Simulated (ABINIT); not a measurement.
An input for ABINIT 10.8.3 (AlP (F-43m)):

```
acell 3*1.0 Angstrom
rprim 
  -0.000000000000 2.736483713000 2.736483713000
  2.736483713000 -0.000000000000 2.736483713000
  2.736483713000 2.736483713000 -0.000000000000
ntypat 2
znucl 13 15
natom 2
typat 1 2
xred 
  0.000000000000 0.000000000000 0.000000000000
  0.750000000000 0.750000000000 0.750000000000
pp_dirpath "pseudos"
pseudos "Al.upf, P.upf"
ecut 18
ngkpt 4 4 4
nshiftk 1
shiftk 0 0 0
kptopt 1
chksymbreak 0
istwfk *1
occopt 1
irdwfk 1
optdriver 4
nband 201
gwcalctyp 10
ecutsigx 18
symsigma 1
nkptgw 8
kptgw 
  0.0000000000 0.0000000000 0.0000000000
  0.2500000000 0.0000000000 0.0000000000
  0.5000000000 0.0000000000 0.0000000000
  0.2500000000 0.2500000000 0.0000000000
  0.5000000000 0.2500000000 0.0000000000
  -0.2500000000 0.2500000000 0.0000000000
  0.5000000000 0.5000000000 0.0000000000
  -0.2500000000 0.5000000000 0.2500000000
bdgw 
  1 8
  1 8
  1 8
  1 8
  1 8
  1 8
  1 8
  1 8
ecuteps 9
irdscr 1
ppmodel 1
irdqps 1
indata_prefix "in"
outdata_prefix "out"
tmpdata_prefix "tmp"
```

```sh
OMP_NUM_THREADS=1 mpirun -n 4 abinit run.abi > log
```

Question: How long will it take on 4 MPI ranks of Arm Neoverse V2, shared host, and how much memory?

It took 4.6 min; on shared hardware allow 2.3 min to 9.2 min. Peak host memory was 0.93 GiB.

[Paths, hosts, dates, memory and timing lines, banners, echoed tables and standing remarks are left out of the program output.]

[Logs are printed without paths, hosts, clocks, repeated set-up lines and the standing remarks that a program may print on its own settings, such as how far it seeks lower states.]

[Runs of the session that timed out or met a known fault of the program may be left out.]

[Hosts, paths, dates, database ids (printed as entryN), source tags and the programs' standing remarks are cut or masked in the printed files.]

[G0W0 gaps are taken among the corrected bands and points alone; a level outside them can change the order at an edge.]

[Where the unnamed code stands beside ABINIT at settings called matched, ABINIT's density can come from a denser mesh and the files from another edition; pairs whose starting gaps differed by over 0.03 eV were left out, so agreement reads better than it is.]
